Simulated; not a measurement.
# Cost against accuracy in the optics of NiH2O2 (model structure), part 2 of 2

Settings are changed, step by step, from a base run on NiH2O2 (model structure). The cell was made here by substitution or stacking, whether or not such a phase is known.

DFT, PBE, plane-wave PAW, default files, scalar-relativistic, independent-particle optical response without local fields.

So far. Step 4 (Functional PBEsol): The static polarisability goes from 1.34 to 1.46 Å, the least direct gap goes from 1.09 to 1.10 eV, the onset goes from 1.71 to 1.51 eV and the strongest peak goes from 5.40 to 5.31 eV, at about the same cost. Step 5 (Scissors of 0.8 eV): The static polarisability goes from 1.34 to 1.16 Å, the least direct gap goes from 1.09 to 1.89 eV, the onset goes from 1.71 to 2.42 eV and the strongest peak goes from 5.40 to 6.20 eV, at about the same cost.

## (6) One more variant

In this try the input is made faulty on purpose, to show what that does.

The input, input.yaml:

```yaml
crystal:
  lattice:
    - [3.1578703158, 8.70213e-05, 0.0]
    - [1.5790105258, 2.7347524016, 0.0]
    - [0.0, 0.0, 18.93]
  atoms:
    - { symbol: Ni, position: [0.3333, 0.3333, 0.5], spin: 1.0 }
    - { symbol: O, position: [-3.29153e-05, -3.29153e-05, 0.5526251089] }
    - { symbol: O, position: [0.6666329153, 0.6666329153, 0.4473748911] }
    - { symbol: H, position: [1.0000059352, 1.0000059352, 0.6037683767] }
    - { symbol: H, position: [0.6665940648, 0.6665940648, 0.3962316233] }
magnetization:
  spin_polarized: true
kpoints:
  mp_grid: { grid: [10, 10, 1] }
scf:
  occupations: { method: gaussian, width: 0.02 }
  max_iter: 80
hamiltonian:
  xc: pbe
  pseudopotentials: { kind: paw }
  hubbard: { sites: [{ species: Ni, l: d, u_eff: 20.0 }] }
output:
  optics:
    e_range: [0, 10]
    de: 0.05
    sigma: 0.05
    nscf_kmesh: { grid: [15, 15, 1] }
    bands: { spectra_wanted_up_to: 10 }
```

Launch:

```console
$ dft run input.yaml --threads 4 --pin off --max-ram 8192MiB --backend cpu --events-out ev --progress --plain --runs-dir out
```

Numbers of over 12 decimals in the logs are rounded to 6 here.

Log:

```text
Ni: projections on atomic orbitals take those of the free atom [Ne] 3s2 3p6 3d8 4s2, of charge +0.00 (hamiltonian.pseudopotentials.projection_atoms); the dataset's partial waves leave at most 1.6e-6 of an orbital's norm unspanned inside its sphere
O: projections on atomic orbitals take those of the free atom [He] 2s2 2p4, of charge +0.00 (hamiltonian.pseudopotentials.projection_atoms); the dataset's partial waves leave at most 1.9e-8 of an orbital's norm unspanned inside its sphere
H: projections on atomic orbitals take those of the free atom 1s1, of charge +0.00 (hamiltonian.pseudopotentials.projection_atoms); the dataset's partial waves leave at most 1.2e-11 of an orbital's norm unspanned inside its sphere
[...]
Crystal: 5 atoms, lattice volume = 163.477 Å³
Basis set: ecut = 420 eV, 3147 PW (Γ)
Bands: 22, of which v1, the nominal top of the filled ones, is band 16 counted from 1 (15 counted from 0)
Symmetry: 4 space group operations
[...]
k-points: 31 of 100
[...]
Starting moments: Σ|m| = 1 μB on 1 of 5 sites
[...]
SCF iter   1: F=—  HF=-6997.258675 eV  |F-HF|=—  |Δ(HF+E_count)|=         —  Δρ=5.34e-2 (↑5.34e-2 ↓4.47e-2)  dr2=1.33e1  dr2_m=4.26e-1  M=1.580 μB ∫|m|=1.587 μB  β_m=0.30  ethr=3.10e-3  ⟨swp⟩=7.6  Hψ=7600  notcnv=0
[...]
SCF iter   6: F=—  HF=-7002.112521 eV  |F-HF|=—  |Δ(HF+E_count)|=   9.15e-1  Δρ=4.39e-3 (↑1.80e-3 ↓4.39e-3)  dr2=3.19e-2  dr2_m=8.28e-3  M=2.000 μB ∫|m|=2.032 μB  β_m=0.30  ethr=1.73e-4  ⟨swp⟩=3.2  Hψ=2960  notcnv=0  defer=94
[...]
spin-set hold released at iteration 6 (site moments contracting): the magnetisation degrees of freedom join the quasi-Newton model from the next iteration; the mixer history was flushed
SCF iter   7: F=—  HF=-7002.717331 eV  |F-HF|=—  |Δ(HF+E_count)|=   6.05e-1  Δρ=4.69e-3 (↑2.14e-3 ↓4.69e-3)  dr2=2.41e-2  dr2_m=1.35e-2  M=2.000 μB ∫|m|=2.032 μB  β_m=0.61  ethr=9.96e-5  ⟨swp⟩=2.5  Hψ=2713  notcnv=0  defer=98
[...]
SCF iter  21: F=-7003.511650 eV  HF=-7003.511650 eV  |F-HF|=5.18e-11  |Δ(HF+E_count)|=  8.19e-12  Δρ=1.47e-8 (↑7.90e-9 ↓1.47e-8)  dr2=2.64e-13  dr2_m=1.40e-13  M=2.000 μB ∫|m|=2.028 μB  ethr=1.00e-12  ⟨swp⟩=11.2  Hψ=6191  notcnv=0
SCF 1 converged in 21 iterations: F = -7003.511650 eV  dr2 = 2.64e-13
[...]
NSCF: frozen V_eff on 64 k-points
output.optics: what the bands over the 35 summed would add to eps1, eps2 and the energy-loss function is held between a lower and an upper bound (11 Lanczos steps). eps1, eps2 and their loss function (loss_summed_bands) are given on every row as the summed bands alone make them. Along an axis, on a row where the two bounds hold the loss function to about 1 % of the greater of itself and 0.5 % of |1/eps|, its cell (loss_completed) is given, with the completed eps1 and eps2 that it is formed of (a cell that is left empty reads nan in the table and null in the record). The two bounds hold it so along every axis on all 201 rows up to 10.000 eV. [rest of the remark cut]
SCF converged after 21 iterations
Magnetization: 2.0000 μB (17.0000 up, 15.0000 down)
Absolute magnetization: 2.0253 μB (∫|ρ↑−ρ↓|, with the PAW one-centre terms)
[...]
Per-site moments (μB) at R_I (Å): [(1.857210, 0.856992), (0.00830131, 0.399359), (0.00830131, 0.399359), (0.000372562, 0.399359), (0.000372562, 0.399359)]
Free energy (F): -7003.511650 eV
[...]
Internal energy: -7003.511650 eV  (E = F + TS)
E sigma→0 (E₀):  -7003.511650 eV
Fermi energy:    -0.410365 eV
[...]
--- Band table (eV; the first three rows and the last of 62) ---
  k-point 0 ↑: bands = [... 12 lower, -6.3646, -2.3936, -2.3934, -1.9205, -1.9204, 1.0053, 1.5514, 2.5092, ... 2 higher]
  k-point 1 ↑: bands = [... 12 lower, -6.3009, -2.7968, -2.5238, -2.1610, -1.8986, 1.2986, 1.7437, 2.7261, ... 2 higher]
  k-point 2 ↑: bands = [... 12 lower, -6.1615, -3.5894, -2.8351, -2.7801, -1.8658, 2.0080, 2.2903, 3.3548, ... 2 higher]
  k-point 30 ↓: bands = [... 12 lower, -4.2179, -3.5229, -2.6202, 5.2051, 5.5337, 6.3522, 6.3938, 7.5225, ... 2 higher]
Occupation matrices written to <dir>
```

Run time: 32 s. Hardware: 4 threads of AMD EPYC 9R45, shared host; peak memory 1.8 GiB; 1.9 min of CPU time.

The run finished. A setting was moved off its sound value on purpose, so it serves as a test and not as the result.

The fault put into the input: an enormous or negative U (hamiltonian.hubbard).

The base run's input doesn't have this fault.

The static polarisability goes from 1.34 to 0.767 Å, the least direct gap goes from 1.09 to 2.93 eV and the onset goes from 1.71 to 3.37 eV, at about the same cost.

The absorbance of the free sheet has structure finer than the step of the table below, so its rows give means over 0.25 eV, whole bins alone (the curve runs from 0 to 10 eV). Peaks (eV: height): sound run 2.300: 2.17, 5.050: 8.52, 5.400: 9.36; this run 3.500: 1.48.

The runs together. Absorbance of the free sheet against photon energy; means over each step:

| photon energy (eV) | sound run (%) | this run (%) |
| --- | --- | --- |
| 0.75 | 0 | 0 |
| 1.00 | 0.00133 | 0 |
| 1.25 | 0.0291 | 0 |
| 1.50 | 0.128 | 0 |
| 1.75 | 0.779 | 0 |
| 2.00 | 1.19 | 0 |
| 2.25 | 1.74 | 0 |
| 2.50 | 1.00 | 0 |
| 2.75 | 0.413 | 2.6e-4 |
| 3.00 | 0.455 | 0.0565 |
| 3.25 | 0.448 | 0.209 |
| 3.50 | 0.828 | 1.27 |
| 3.75 | 1.15 | 1.23 |
| 4.00 | 1.70 | 1.00 |
| 4.25 | 1.98 | 0.844 |
| 4.50 | 2.75 | 0.821 |
| 4.75 | 3.64 | 0.768 |
| 5.00 | 6.97 | 0.873 |
| 5.25 | 6.18 | 0.817 |
| 5.50 | 6.80 | 0.863 |
| 5.75 | 5.17 | 0.776 |
| 6.00 | 2.98 | 0.776 |
| 6.25 | 1.49 | 1.03 |
| 6.50 | 1.48 | 1.70 |
| 6.75 | 1.56 | 1.66 |
| 7.00 | 1.36 | 1.66 |
| 7.25 | 1.40 | 1.44 |
| 7.50 | 1.60 | 1.74 |
| 7.75 | 1.66 | 1.90 |
| 8.00 | 2.07 | 1.75 |
| 8.25 | 2.04 | 1.97 |
| 8.50 | 2.52 | 3.03 |
| 8.75 | 2.98 | 3.23 |
| 9.00 | 3.33 | 3.72 |
| 9.25 | 3.92 | 3.66 |
| 9.50 | 3.74 | 3.60 |
| 9.75 | 3.89 | 3.68 |

## (7) Uniaxial strain, x -4.0 %

How does the response follow a deformation of the cell?

Edit input.yaml of step 6 so:

```diff
@@ -2,4 +2,4 @@
   lattice:
-    - [3.1578703158, 8.70213e-05, 0.0]
-    - [1.5790105258, 2.7347524016, 0.0]
+    - [3.0315555031, 8.70213e-05, 0.0]
+    - [1.5158501047, 2.7347524016, 0.0]
     - [0.0, 0.0, 18.93]
@@ -17,3 +17,2 @@
   occupations: { method: gaussian, width: 0.02 }
-  max_iter: 80
 hamiltonian:
@@ -21,3 +20,2 @@
   pseudopotentials: { kind: paw }
-  hubbard: { sites: [{ species: Ni, l: d, u_eff: 20.0 }] }
 output:
@@ -27,3 +25,3 @@
     sigma: 0.05
-    nscf_kmesh: { grid: [15, 15, 1] }
+    nscf_kmesh: { grid: [14, 14, 1] }
     bands: { spectra_wanted_up_to: 10 }
```

Log:

```text
[...]
Crystal: 5 atoms, lattice volume = 156.938 Å³
Basis set: ecut = 420 eV, 3039 PW (Γ)
Bands: 22, of which v1, the nominal top of the filled ones, is band 16 counted from 1 (15 counted from 0)
[...]
k-points: 52 of 100
[...]
SCF 1 converged in 14 iterations: F = -7005.407868 eV  dr2 = 1.20e-13
[...]
SCF converged after 14 iterations
Magnetization: 2.0000 μB (17.0000 up, 15.0000 down)
[...]
Free energy (F): -7005.407868 eV
[...]
Fermi energy:    0.615247 eV
[...]
(head of the table of spectra)
# eps_inf(xx yy zz) = 1.923160 1.956884 1.807333
# eps_inf_bands = all
# eps_inf_summed_bands(xx yy zz) = 1.833552 1.867004 1.724335
# eps_inf_completed(xx yy zz) = 1.923160 1.956884 1.807333
# k_sum = mesh_cells
# eps2_relative_error = 0.0013
# eps_inf_relative_error = 0.0053
# f_sum_n_eff(xx yy zz) = 8.228197 8.215868 9.860616 of n_electrons = 32.000000
# f_sum_n_eff_momentum_only(xx yy zz) = 7.036200 7.050378 8.651355
# n_bands = 39
# n_bands_set_by = photon_energy
# valid_up_to_ev = 13.555681
# evaluated_top_ev = 124.650000
# all_electron_strengths = true
# band_completion = completed
# lanczos_steps = 11
# wanted_up_to_ev = 10.000000
# change_inside_cells = 0.0018 (estimated)
```

The job ended after 42 s (4 threads; peak memory 2.5 GiB).

Read-outs, printed or worked out from the files:

- site moments: 1.583, 0.07307, 0.07307, 0.001614, 0.001614 μB
- static polarisability along x: 1.391 Å
- onset (0.5 % absorbance, or the direct gap if higher): 1.751 eV
- strongest absorbance peak: 5.462 eV
- peak absorbance: 10.61 %
- least direct gap on the mesh: 0.7868 eV
- bands summed: 39
- spectra valid up to: 13.56 eV
- program's estimate of the k-sum error in Im epsilon: 0.13 %
- electrons in the f-sum: 8.228

The atoms keep their fractional positions in the strained cell; they aren't relaxed.

The static polarisability goes from 1.34 to 1.39 Å, the least direct gap goes from 1.09 to 0.787 eV, the onset goes from 1.71 to 1.75 eV and the strongest peak goes from 5.40 to 5.46 eV, at 1.5 times the base run's time.

## (8) Settings drawn wide

Against step 3, at the same geometry, the search for a lower state and the cutoff change.

A run with unusual but legal settings.

Edit input.yaml of step 7 so:

```diff
@@ -2,4 +2,4 @@
   lattice:
-    - [3.0315555031, 8.70213e-05, 0.0]
-    - [1.5158501047, 2.7347524016, 0.0]
+    - [3.1578703158, 8.70213e-05, 0.0]
+    - [1.5790105258, 2.7347524016, 0.0]
     - [0.0, 0.0, 18.93]
@@ -17,2 +17,3 @@
   occupations: { method: gaussian, width: 0.02 }
+  lower_state_search: standard
 hamiltonian:
@@ -25,3 +26,5 @@
     sigma: 0.05
-    nscf_kmesh: { grid: [14, 14, 1] }
+    nscf_kmesh: { grid: [15, 15, 1] }
     bands: { spectra_wanted_up_to: 10 }
+basis:
+  ecutwfc: "29.4 Ry"
```

Log:

```text
Warning: basis.ecutwfc = 400.007378 eV is below the records' recommended 420 eV, and the density's cutoff is lower with it unless basis.ecutrho_ratio is high enough to keep the records' density cutoff: compare with a run at a higher cutoff
[...]
Crystal: 5 atoms, lattice volume = 163.477 Å³
Basis set: ecut = 400.007378 eV, 2953 PW (Γ)
Bands: 22, of which v1, the nominal top of the filled ones, is band 16 counted from 1 (15 counted from 0)
[...]
k-points: 31 of 100
[...]
SCF 1 converged in 15 iterations: F = -7005.426999 eV  dr2 = 1.69e-13
[...]
SCF converged after 15 iterations
Magnetization: 2.0000 μB (17.0000 up, 15.0000 down)
[...]
Free energy (F): -7005.426999 eV
[...]
Fermi energy:    0.351923 eV
[...]
(head of the table of spectra)
# eps_inf(xx yy zz) = 1.891636 1.891625 1.743173
# eps_inf_bands = all
# eps_inf_summed_bands(xx yy zz) = 1.803345 1.803333 1.661037
# eps_inf_completed(xx yy zz) = 1.891636 1.891625 1.743173
# k_sum = mesh_cells
# eps2_relative_error = 0.0016
# eps_inf_relative_error = 0.0051
# f_sum_n_eff(xx yy zz) = 8.073968 8.074074 9.707595 of n_electrons = 32.000000
# f_sum_n_eff_momentum_only(xx yy zz) = 6.965859 6.966333 8.562868
# n_bands = 39
# n_bands_set_by = photon_energy
# valid_up_to_ev = 13.401173
# evaluated_top_ev = 124.200000
# all_electron_strengths = true
# band_completion = completed
# lanczos_steps = 11
# wanted_up_to_ev = 10.000000
# change_inside_cells = 0.0016 (estimated)
```

Run time: 27 s. Hardware: 4 threads; peak memory 1.7 GiB.

Read-outs, printed or worked out from the files:

```
absolute magnetization                                : 2.048 μB
site moments                                          : 1.597, 0.07157, 0.07157, 0.001391, 0.001391 μB
static polarisability along x                         : 1.343 Å
onset (0.5 % absorbance, or the direct gap if higher) : 1.711 eV
strongest absorbance peak                             : 5.398 eV
peak absorbance                                       : 9.358 %
least direct gap on the mesh                          : 1.094 eV
spectra valid up to                                   : 13.40 eV
program's estimate of the k-sum error in Im epsilon   : 0.16 %
electrons in the f-sum                                : 8.074
```

The absorbance of the free sheet has structure finer than the step of the table below, so its rows give means over 0.25 eV, whole bins alone (the curve runs from 0 to 10 eV). Peaks (eV: height): base run 2.300: 2.17, 5.050: 8.52, 5.400: 9.36; settings drawn wide 2.300: 2.16, 5.050: 8.51, 5.400: 9.36.

The runs together. The absorbance of the free sheet by photon energy; means over each step:

| photon energy (eV) | base run (%) | settings drawn wide (%) |
| --- | --- | --- |
| 0.75 | 0 | 0 |
| 1.00 | 0.00133 | 0.00136 |
| 1.25 | 0.0291 | 0.0293 |
| 1.50 | 0.128 | 0.129 |
| 1.75 | 0.779 | 0.782 |
| 2.00 | 1.19 | 1.19 |
| 2.25 | 1.74 | 1.74 |
| 2.50 | 1.00 | 0.999 |
| 2.75 | 0.413 | 0.413 |
| 3.00 | 0.455 | 0.456 |
| 3.25 | 0.448 | 0.450 |
| 3.50 | 0.828 | 0.833 |
| 3.75 | 1.15 | 1.15 |
| 4.00 | 1.70 | 1.70 |
| 4.25 | 1.98 | 1.98 |
| 4.50 | 2.75 | 2.75 |
| 4.75 | 3.64 | 3.64 |
| 5.00 | 6.97 | 6.97 |
| 5.25 | 6.18 | 6.18 |
| 5.50 | 6.80 | 6.79 |
| 5.75 | 5.17 | 5.17 |
| 6.00 | 2.98 | 2.98 |
| 6.25 | 1.49 | 1.49 |
| 6.50 | 1.48 | 1.48 |
| 6.75 | 1.56 | 1.55 |
| 7.00 | 1.36 | 1.36 |
| 7.25 | 1.40 | 1.40 |
| 7.50 | 1.60 | 1.60 |
| 7.75 | 1.66 | 1.65 |
| 8.00 | 2.07 | 2.07 |
| 8.25 | 2.04 | 2.03 |
| 8.50 | 2.52 | 2.53 |
| 8.75 | 2.98 | 2.99 |
| 9.00 | 3.33 | 3.33 |
| 9.25 | 3.92 | 3.91 |
| 9.50 | 3.74 | 3.74 |
| 9.75 | 3.89 | 3.90 |

The static polarisability stays at 1.34 Å, the least direct gap stays at 1.09 eV, the onset stays at 1.71 eV and the strongest peak stays at 5.40 eV, at about the same cost.

## (9) The ladder

Missteps, static runs and runs along another axis are left out of this table.

Times are for 4 threads of AMD EPYC 9R45, shared host. Results by setting:

| no. | run | least direct gap on the mesh (eV) | static polarisability along x (Å) | onset (0.5 % absorbance, or the direct gap if higher) (eV) | strongest absorbance peak (eV) | time | memory (GiB) |
| --- | --- | --- | --- | --- | --- | --- | --- |
| 1 | spectrum | 1.095 | 1.343 | 1.712 | 5.398 | 27 s | 1.8 |
| 2 | functional PBEsol | 1.104 | 1.462 | 1.514 | 5.311 | 27 s | 1.7 |
| 3 | scissors of 0.8 eV | 1.895 | 1.160 | 2.417 | 6.198 | 29 s | 1.7 |
| 4 | uniaxial strain, x -4.0 % | 0.7868 | 1.391 | 1.751 | 5.462 | 42 s | 2.5 |
| 5 | settings drawn wide | 1.094 | 1.343 | 1.711 | 5.398 | 27 s | 1.7 |

## (10) Summary of results

| Property | Result |
| --- | --- |
| static polarisability along x | 1.34 Å |
| onset (0.5 % absorbance, or the direct gap if higher) | 1.71 eV |
| strongest absorbance peak | 5.40 eV |
| peak absorbance | 9.36 % |

What this shows: The static polarisability, missteps apart, moves most in “scissors of 0.8 eV” (-14 %), “functional PBEsol” (+9 %) and “uniaxial strain, x -4.0 %” (+4 %). It changes by under 1 % in “settings drawn wide”. The absorbance passes 0.5 % only at 1.71 eV, 0.62 eV above the least direct gap: the lowest transitions are weak or forbidden for this polarisation, or few states take part. Across the runs of step 9 the least direct gap on the mesh runs from 0.787 eV (uniaxial strain, x -4.0 %) to 1.89 eV (scissors of 0.8 eV), while the wall time spans a factor of 1.5. Excitons and phonon-assisted transitions are missing, and so are local fields; PBE gaps are as a rule too small, which pulls the onset down and the polarisability up. In the base run ε includes the program's bounded estimate of what the bands above those summed add. The magnetic state comes from one start and need not be the lowest. In the base run the cell is 18.9 Å high, and the in-plane polarisability is (ε − 1) times that height over 4π; a run in another cell uses its own height.

[Logs are printed without paths, hosts, clocks, repeated set-up lines and the standing remarks that a program may print on its own settings, such as how far it seeks lower states.]

[Hosts, paths, dates, database ids (printed as entryN), source tags and the programs' standing remarks are cut or masked in the printed files.]
